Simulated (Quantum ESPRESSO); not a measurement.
# TiC: pressure against volume, fitted and tested on a withheld row

The database entry behind the starting cell differs from later determinations by our own check (0.1 to 0.3 % short, probably kX units), so it need not match the best structure at ambient conditions.

System: TiC, 1 Ti and 1 C in the cell, space group Fm-3m. From the study “TiC (Fm-3m): how pressure shifts the optical phonon”.

Method: DFT LDA, scalar-relativistic, plane waves, PseudoDojo norm-conserving pseudopotentials (Quantum ESPRESSO 7.5). Settings shared by all rows: cutoff 92 Ry, 16×16×16 k-mesh, Marzari-Vanderbilt occupations, smearing width 0.02 Ry, SCF threshold 1.00e-12 Ry.

Each row is one run; the cell is scaled evenly and the fractional positions agree within 0.0002.

The table, with one value held back (times on 4 MPI ranks of Arm Neoverse V2, shared host):

```
volume (Å³/atom)  pressure (GPa)  time
          9.1024           19.77  24 s
          9.2961           12.52  23 s
          9.4898               ?  25 s
          9.6834            0.02  26 s
          9.8771           -5.36  23 s
          10.071          -10.23  22 s
          10.264          -14.63  26 s
```

Choose a law, fit it, and give the withheld pressure (volume = 9.4898 Å³/atom).

**Law.** The bulk modulus is B = −dP/d ln V, and it changes with volume, so the pressure is fitted as a parabola in u = ln(V/9.6834). In symbols, P = c0 + c1 u + c2 u², with pressure in GPa.

**Fit.** Least squares on 6 rows gives c0 = 0.027897, c1 = -283.999 and c2 = 560.732.

```
volume (Å³/atom)          u  computed      fit  computed − fit
          9.1024  -0.061875     19.77   19.747           0.023
          9.2961  -0.040818     12.52   12.554          -0.034
          9.6834          0      0.02    0.028          -0.008
          9.8771   0.019806     -5.36   -5.377           0.017
          10.071   0.039247    -10.23  -10.254           0.024
          10.264    0.05823    -14.63  -14.608          -0.022
```

At V = 9.6834, where u = 0, the slope gives B = −dP/d ln V = 284 GPa. The fit crosses zero pressure at u = 9.8e-5, V = 9.684 Å³/atom.

**Prediction.** At volume = 9.4898 Å³/atom, u = -0.020196, so the law predicts 5.992 GPa. The computed value is 5.95 GPa, 0.042 below the prediction (0.7 % of it). The row lies between fitted rows, so this is an interpolation. The miss is 1.8 times the rms residual of the fit, 0.023.

[Host names and launcher messages were left out of these logs when they were recorded.]

[Logs are printed without paths, hosts, clocks, repeated set-up lines and the standing remarks that a program may print on its own settings, such as how far it seeks lower states.]

[Hosts, paths, dates, database ids (printed as entryN), source tags and the programs' standing remarks are cut or masked in the printed files.]
